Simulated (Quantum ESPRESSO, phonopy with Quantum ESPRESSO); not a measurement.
# NaI (Fm-3m): a volume series of phonon spectra, part 5 of 8

Wanted: mode Grüneisen parameters of NaI and a free-energy fit over volumes.

What experiment has found for this phase:
- volume expansion coefficient 135 1e-6/K near room temperature (given in “Descriptors for thermal expansion in solids”, 2017, arXiv:1701.03966)

Quantum ESPRESSO 7.5; DFT LDA, scalar-relativistic, plane waves, GBRV ultrasoft pseudopotentials.

So far. Step 5 (Zone-centre response): The Born charges sum to zero within 0.14 e; the rest is removed before use. Acoustic frequencies in this log differ from zero by the error of the sum rule, which ph.x does not impose. Step 6 (A displaced supercell): At this level the gap is 3.59 eV on the k-mesh of the self-consistent run, which can miss the band edges.

### Step 8. Lattice dynamics at this volume, V/V0 1

This step: DFT LDA, scalar-relativistic, plane waves, GBRV ultrasoft pseudopotentials (phonopy with Quantum ESPRESSO 4.10.0 / 7.5).

It took 5.5 min on 8 threads of Intel Xeon at 2.50GHz (Skylake/Cascade Lake), shared host.

This step gave:

* point group: m-3m
* highest frequency: 181.8 cm⁻¹
* Debye temperature from the second moment: 201 K
* lowest frequency on the path: 0 cm⁻¹
* zero-point energy: 0.03615 eV/cell
* Γ frequencies: 0, 0, 0, 130.3, 130.3, 130.3 cm⁻¹ (negative: imaginary)

Phonopy, LO-TO term from ph.x's tensors. The phonon branches at the labelled points (cm⁻¹):

```
    point  branch 1  branch 2  branch 3  branch 4  branch 5  branch 6
        Γ         0         0         0       130       130       182
  halfway        29        29        71       137       137       157
        X        37        37        56       135       135       141
  halfway        39        46        55       133       137       142
        U        46        52        62       129       143       145
jump to K        46        52        62       129       143       145
  halfway        33        52        66       120       141       172
        Γ         0         0         0       130       130       182
  halfway        40        40        57       128       128       181
        L        56        56        80       125       125       180
  halfway        53        54        72       126       134       164
        W        48        48        65       132       142       142
  halfway        40        52        54       134       138       142
        X        37        37        56       135       135       141
```

The phonon branches as a text plot (rows in cm⁻¹):

```
    178 |****                    ********************
    170 |                       *                    *
    163 |    *              ****                      *
    155 |     **           *                           *
    148 |       **        ****                          **
    140 |     *************   *****                    **********
    133 |*****     *******         ********          ** *********
    125 |                 **     ****      *************
    117 |                   *****
    110 |
    102 |
     95 |
     87 |
     80 |                                       *****
     72 |     *****        *****               *     ***
     64 |          **     *     *            **         *****
     57 |    *       *****  **** **         *   *******      ****
     49 |              *****    *            ***      *********
     42 |  **         ****  **** ****      **               *****
     34 |       *******         *        ***                   **
     27 |    ***                 ****
     19 | ***                      ***  ***
     11 | *                          *  *
      4 |*                            **
         Γ           X  U|K            Γ         L        W     X
```

Harmonic. Thermo, by row:

```
T (K)  F_vib (meV/atom)  S (J/mol-atom/K)  C_V (J/mol-atom/K)
    0             18.08                 0                   0
   50             16.14             10.09               13.98
  100              7.58             22.34               20.77
  150             -6.42             31.23               22.89
  200            -24.42             37.95               23.74
  250            -45.52              43.3               24.16
  300            -69.14             47.73               24.39
  350            -94.87              51.5               24.54
  400            -122.4             54.78               24.63
  450            -151.6             57.69               24.69
  500            -182.2             60.29               24.74
  550              -214             62.65               24.77
  600            -247.1             64.81                24.8
  650            -281.2             66.79               24.82
  700            -316.3             68.63               24.84
  750            -352.3             70.35               24.85
  800            -389.1             71.95               24.86
  850            -426.8             73.46               24.87
  900            -465.3             74.88               24.88
  950            -504.4             76.22               24.88
 1000            -544.2              77.5               24.89
```

Phonopy on the run's constants, 15x15x15 mesh, Gaussian sigma 2.0 cm⁻¹. Table of modes by wavenumber; read off at these points; values in 1/cm⁻¹/cell:

```
wavenumber (cm⁻¹)        I       Na
             -5.0   8.5e-6        0
              0.0   1.5e-4   2.7e-5
              5.0   8.3e-5   1.5e-5
             10.0  0.00127   2.2e-4
             15.0  0.00208   3.5e-4
             20.0  0.00514   8.3e-4
             25.0  0.00892  0.00138
             30.0   0.0164  0.00241
             35.0   0.0325  0.00488
             40.0   0.0541  0.00786
             45.0   0.0644  0.00814
             50.0   0.0768  0.00762
             55.0    0.110  0.00630
             60.0   0.0319  0.00226
             65.0   0.0380  0.00244
             70.0   0.0631  0.00274
             70.8    0.067  0.00274
             75.0   0.0424  0.00116
             80.0  0.00583   9.5e-5
             85.0   6.6e-5        0
             90.0        0        0
             95.0        0        0
            100.0        0        0
            105.0        0        0
            110.0        0        0
            115.0   9.2e-6   7.2e-4
            120.0   8.3e-4   0.0290
            125.0  0.00501   0.0846
            126.8  0.00668   0.0891
            130.0  0.00882   0.0857
            135.0   0.0120   0.0859
            136.0   0.0124   0.0862
            140.0   0.0106   0.0707
            145.0  0.00420   0.0335
            150.0  0.00126   0.0206
            155.0   8.6e-4   0.0228
            160.0   7.2e-4   0.0258
            165.0   5.9e-4   0.0213
            170.0   9.0e-4   0.0253
            175.0  0.00131   0.0270
            180.0  0.00134   0.0181
            185.0   9.6e-5   8.6e-4
            190.0        0        0
```

No LO-TO term. Modes at Γ, with each element's share of the kinetic energy:

```
mode  frequency (cm⁻¹)  symmetry  Na %  I %
   1               0.0       T1u    15   85
   2               0.0       T1u    15   85
   3               0.0       T1u    15   85
   4             130.3       T1u    85   15
   5             130.3       T1u    85   15
   6             130.3       T1u    85   15
```

Displacements in mode 6 (130.3 cm⁻¹), the largest set to 1:
```
Na1  0.00  0.00  1.00
I2   0.00  0.00 -0.18
```

No mode is imaginary beyond numerical noise along the path.

The time given is that of the 2 pw.x runs on displaced cells behind this step.

The supercell is 7.2 Å across at its narrowest and was not tested against a larger one: only its own wavevectors are exact, and acoustic branches between them, with the entropy at low temperature, can be off.

### Step 9. Self-consistent run, V/V0 1.02

A tight ground state at this cell gives the energy of this member; its pressure is the stress at this cutoff, which can carry an offset from the finite basis.

This step: DFT LDA, scalar-relativistic, plane waves, GBRV ultrasoft pseudopotentials (Quantum ESPRESSO 7.5).

System of this step: NaI. Symmetry: Fm-3m, No. 225, cubic system. Conventional cell: a = 6.313 Å, b = 6.313 Å, c = 6.313 Å, α = 90.00°, β = 90.00°, γ = 90.00°. Na has 6 I at 3.16 Å nearest. I has 6 Na at 3.16 Å nearest. Farther neighbours and most contacts between anions are not listed.

Contents of scf.in:

```
&control
   calculation = 'scf'
   prefix = 'x'
   outdir = './tmp'
   pseudo_dir = './pseudo'
   tprnfor = .true.
   tstress = .true.
/
&system
   ibrav = 0
   nat = 2
   ntyp = 2
   ecutwfc = 45.0
   ecutrho = 270.0
   occupations = 'fixed'
   nbnd = 10
/
&electrons
   conv_thr = 1.0d-12
   mixing_beta = 0.7
   electron_maxstep = 100
/
ATOMIC_SPECIES
 Na     22.9898  Na.upf
 I     126.9045  I.upf
CELL_PARAMETERS angstrom
     0.000000000    3.156560304    3.156560304
     3.156560304    0.000000000    3.156560304
     3.156560304    3.156560304    0.000000000
ATOMIC_POSITIONS crystal
 Na     0.000000000   0.000000000   0.000000000
 I      0.500000000   0.500000000   0.500000000
K_POINTS automatic
 4 4 4 0 0 0
```

Command:

```sh
> OMP_NUM_THREADS=1 mpirun -n 8 pw.x -nk 8 -in scf.in > scf.out
```

Log:

```text
[banner, memory and clock lines left out]
Program PWSCF v.7.5

     Message from routine setup:
     using ibrav=0 with symmetry is DISCOURAGED, use correct ibrav instead

     G-vector sticks info

     bravais-lattice index     =            0
     lattice parameter (alat)  =       8.4358  a.u.
     unit-cell volume          =     424.4914 (a.u.)^3
     number of atoms/cell      =            2
     number of atomic types    =            2
     number of electrons       =        16.00
[...]
atom    2 type  2   force =    -0.00000000    0.00000000   -0.00000000

     Total force =     0.000000     Total SCF correction =     0.000000

     Computing stress (Cartesian axis) and pressure

          total   stress  (Ry/bohr**3)                   (kbar)     P=       -3.96
  -0.00002691  -0.00000000  -0.00000000           -3.96       -0.00       -0.00
  -0.00000000  -0.00002691  -0.00000000           -0.00       -3.96       -0.00
  -0.00000000  -0.00000000  -0.00002691           -0.00       -0.00       -3.96

     XML data file, charge density, pseudopotentials, collected wavefunctions
[key lines of the parts left out:]
!    total energy              =    -160.00965545 Ry
convergence has been achieved in  10 iterations
```

Run time: 9.5 s. Hardware: 8 MPI ranks.

At this level the gap is 3.53 eV on the k-mesh of the self-consistent run, which can miss the band edges.

### Step 10. Zone-centre response

In a polar crystal the Born charges and ε∞ give the long-range dipole term that a finite supercell misses. They are those of this k-mesh and were not tested on a denser one; where the gap is small they converge slowly, and the LO modes with them.

Contents of ph.in:

```
phonons
&inputph
   prefix = 'x'
   outdir = './tmp'
   fildyn = 'x.dyn'
   tr2_ph = 1.0d-18
   epsil = .true.
/
0.000000000 0.000000000 0.000000000
```

scf.in is that of step 9.

Command:

```sh
> OMP_NUM_THREADS=1 mpirun -n 8 ph.x -nk 8 -in ph.in > ph.out
```

Log:

```text
[banner, memory and clock lines left out]
Program PHONON v.7.5

     ./tmp/x.save/

     IMPORTANT: XC functional enforced from input :
     Exchange-correlation= PZ
                           (   1   1   0   0   0   0   0)
     Any further DFT definition will be discarded
     Please, verify this is what you really want

     G-vector sticks info

     Check: negative core charge=   -0.000002
     Reading collected, re-writing distributed wavefunctions in ./tmp/

     Number and degeneracy of irreps per q-point
       N         xq(1)         xq(2)         xq(3)   N irreps
[...]
freq (    1) =      -0.160567 [THz] =      -5.355954 [cm-1]
     freq (    2) =      -0.160567 [THz] =      -5.355954 [cm-1]
     freq (    3) =      -0.160567 [THz] =      -5.355954 [cm-1]
     freq (    4) =       3.694963 [THz] =     123.250702 [cm-1]
     freq (    5) =       3.694963 [THz] =     123.250702 [cm-1]
     freq (    6) =       3.694963 [THz] =     123.250702 [cm-1]
 **************************************************************************

     Mode symmetry, O_h (m-3m)  point group:

     freq (   1-   3) =         -5.4  [cm-1]   --> T_1u G_15  G_4- I
     freq (   4-   6) =        123.3  [cm-1]   --> T_1u G_15  G_4- I
```

The job ended after 91 s (8 MPI ranks; 11 min of CPU time).

The Born charges sum to zero within 0.14 e; the rest is removed before use. Acoustic frequencies in this log differ from zero by the error of the sum rule, which ph.x does not impose.

### Step 11. A displaced supercell

One atom (for the harmonic constants) or a pair of atoms (for the cubic ones) is moved by a few hundredths of an ångström; the forces on all atoms give a column of force constants. The threshold is tight because the forces are small.

System of this step: NaI. Symmetry: Imm2, No. 44, orthorhombic system. The conventional cell has a = 8.928 Å, b = 12.626 Å, c = 8.928 Å, α = 90.00°, β = 90.00°, γ = 90.00°. Nearest to Na lie 6 I at 3.14 to 3.17 Å. Na has 6 I at 3.16 Å nearest. Nearest to Na lie 6 I at 3.16 Å. I has 6 Na at 3.16 Å nearest. Farther neighbours and most contacts between anions are not listed.

Contents of disp-00001.in:

```
&control
   calculation = 'scf'
   prefix = 'x'
   outdir = './tmp'
   pseudo_dir = './pseudo'
   tprnfor = .true.
   disk_io = 'none'
/
&system
   ibrav = 0
   nat = 16
   ntyp = 2
   ecutwfc = 45.0
   ecutrho = 270.0
   occupations = 'fixed'
   nbnd = 66
/
&electrons
   conv_thr = 1.0d-11
   mixing_beta = 0.7
   electron_maxstep = 100
/
ATOMIC_SPECIES
 Na     22.9898  Na.upf
 I     126.9045  I.upf
CELL_PARAMETERS angstrom
     0.000000000    6.313120609    6.313120609
     6.313120609    0.000000000    6.313120609
     6.313120609    6.313120609    0.000000000
ATOMIC_POSITIONS crystal
 Na     0.002240118   0.000000000   0.000000000
 Na     0.500000000   0.000000000   0.000000000
 Na     0.000000000   0.500000000   0.000000000
 Na     0.500000000   0.500000000   0.000000000
 Na     0.000000000   0.000000000   0.500000000
 Na     0.500000000   0.000000000   0.500000000
 Na     0.000000000   0.500000000   0.500000000
 Na     0.500000000   0.500000000   0.500000000
 I      0.250000000   0.250000000   0.250000000
 I      0.750000000   0.250000000   0.250000000
 I      0.250000000   0.750000000   0.250000000
 I      0.750000000   0.750000000   0.250000000
 I      0.250000000   0.250000000   0.750000000
 I      0.750000000   0.250000000   0.750000000
 I      0.250000000   0.750000000   0.750000000
 I      0.750000000   0.750000000   0.750000000
K_POINTS automatic
 3 3 3 0 0 0
```

Command:

```sh
> OMP_NUM_THREADS=1 mpirun -n 4 pw.x -nk 4 -in disp-00001.in > disp-00001.out
```

Log:

```text
[banner, memory and clock lines left out]
Program PWSCF v.7.5

     Message from routine setup:
     using ibrav=0 with symmetry is DISCOURAGED, use correct ibrav instead

     G-vector sticks info

     bravais-lattice index     =            0
     lattice parameter (alat)  =      16.8717  a.u.
     unit-cell volume          =    3395.9310 (a.u.)^3
     number of atoms/cell      =           16
     number of atomic types    =            2
     number of electrons       =       128.00
[...]
atom    1 type  1   force =     0.00000000   -0.00078973   -0.00078973
     atom    2 type  1   force =    -0.00000000    0.00014600    0.00014600
     atom    3 type  1   force =     0.00013016   -0.00000481    0.00001590
[...]
atom   15 type  2   force =     0.00000168    0.00000202    0.00000202
     atom   16 type  2   force =     0.00000008   -0.00000307   -0.00000307

     Total force =     0.001335     Total SCF correction =     0.000003
     Message from routine punch:
     Nothing written, as per user request (disk_io='none')
[key lines of the parts left out:]
!    total energy              =   -1280.08233121 Ry
convergence has been achieved in  11 iterations
```

The job ended after 6.3 min (4 MPI ranks).

### Step 12. Lattice dynamics at this volume, V/V0 1.02

This step: DFT LDA, scalar-relativistic, plane waves, GBRV ultrasoft pseudopotentials (phonopy with Quantum ESPRESSO 4.10.0 / 7.5).

Wall time 6.3 min (8 threads); 43 min of CPU time.

Phonopy, LO-TO term from ph.x's tensors. The phonon branches at the labelled points (cm⁻¹):

```
    point  branch 1  branch 2  branch 3  branch 4  branch 5  branch 6
        Γ         0         0         0       124       124       177
  halfway        29        29        68       131       131       152
        X        37        37        57       128       128       134
  halfway        39        45        56       126       131       135
        U        45        52        60       122       137       139
jump to K        45        52        60       122       137       139
  halfway        33        49        64       114       135       168
        Γ         0         0         0       124       124       177
  halfway        38        38        55       122       122       177
        L        54        54        78       119       119       176
  halfway        51        52        70       120       128       159
        W        48        48        62       127       135       135
  halfway        40        51        54       127       131       135
        X        37        37        57       128       128       134
```

The phonon branches as a text plot (rows in cm⁻¹):

```
    174 |****                    ********************
    166 |                       *                    *
    159 |    *                **                      *
    151 |     **            **                         *
    144 |       **         *                            *
    137 |         ***************                       *********
    129 |  **************        ****                 **  *******
    122 |**              ***       ***********************
    114 |                   *******
    107 |
    100 |
     92 |
     85 |
     78 |                                       *****
     70 |     *****        *****               *     ***
     63 |          **     *     *            **         *****
     55 |    *       ****** **** **         *   *******      ****
     48 |              ** **    *            ***      *********
     41 |  **         ****  **** ****      **               *****
     33 |       ******          *        ***
     26 |    ***                 ****
     18 | ***                      ***  ***
     11 | *                          *  *
      4 |*                            **
         Γ           X  U|K            Γ         L        W     X
```

No mode is imaginary beyond numerical noise along the path. The highest zone-centre mode (no LO–TO term) moved by -5.1 % for a volume change of +2.0 %.

The time given is that of the 2 pw.x runs on displaced cells behind this step.

### Step 13. Ground state at this cell, V/V0 0.98

A tight ground state at this cell gives the energy of this member; its pressure is the stress at this cutoff, which can carry an offset from the finite basis.

This step: DFT LDA, scalar-relativistic, plane waves, GBRV ultrasoft pseudopotentials (Quantum ESPRESSO 7.5).

System of this step: NaI. Symmetry: Fm-3m, No. 225, cubic system. Conventional cell: a = 6.229 Å, b = 6.229 Å, c = 6.229 Å, α = 90.00°, β = 90.00°, γ = 90.00°. Nearest to Na lie 6 I at 3.11 Å. I has 6 Na at 3.11 Å nearest. Farther neighbours and most contacts between anions are not listed.

Edit scf.in of step 10 so:

```diff
@@ -26,5 +26,5 @@
 CELL_PARAMETERS angstrom
-     0.000000000    3.156560304    3.156560304
-     3.156560304    0.000000000    3.156560304
-     3.156560304    3.156560304    0.000000000
+     0.000000000    3.114746635    3.114746635
+     3.114746635    0.000000000    3.114746635
+     3.114746635    3.114746635    0.000000000
 ATOMIC_POSITIONS crystal
```

Command:

```sh
> OMP_NUM_THREADS=1 mpirun -n 8 pw.x -nk 8 -in scf.in > scf.out
```

Log:

```text
[banner, memory and clock lines left out]
Program PWSCF v.7.5

     Message from routine setup:
     using ibrav=0 with symmetry is DISCOURAGED, use correct ibrav instead

     G-vector sticks info

     bravais-lattice index     =            0
     lattice parameter (alat)  =       8.3241  a.u.
     unit-cell volume          =     407.8447 (a.u.)^3
     number of atoms/cell      =            2
     number of atomic types    =            2
     number of electrons       =        16.00
[...]
atom    2 type  2   force =     0.00000000    0.00000000   -0.00000000

     Total force =     0.000000     Total SCF correction =     0.000000

     Computing stress (Cartesian axis) and pressure

          total   stress  (Ry/bohr**3)                   (kbar)     P=        4.41
   0.00002998  -0.00000000  -0.00000000            4.41       -0.00       -0.00
  -0.00000000   0.00002998  -0.00000000           -0.00        4.41       -0.00
  -0.00000000  -0.00000000   0.00002998           -0.00       -0.00        4.41

     XML data file, charge density, pseudopotentials, collected wavefunctions
[key lines of the parts left out:]
!    total energy              =    -160.00960115 Ry
convergence has been achieved in   9 iterations
```

Wall time 6.7 s (8 MPI ranks).

The run ends at a pressure of 0.44 GPa.

[end of part 5 of 8]

[Logs are printed without paths, hosts, clocks, repeated set-up lines and the standing remarks that a program may print on its own settings, such as how far it seeks lower states.]

[Hosts, paths, dates, database ids (printed as entryN), source tags and the programs' standing remarks are cut or masked in the printed files.]

[A step with changed settings may run another functional than the one named; its input shows which.]

[Of the runs on displaced cells, only some may be shown.]
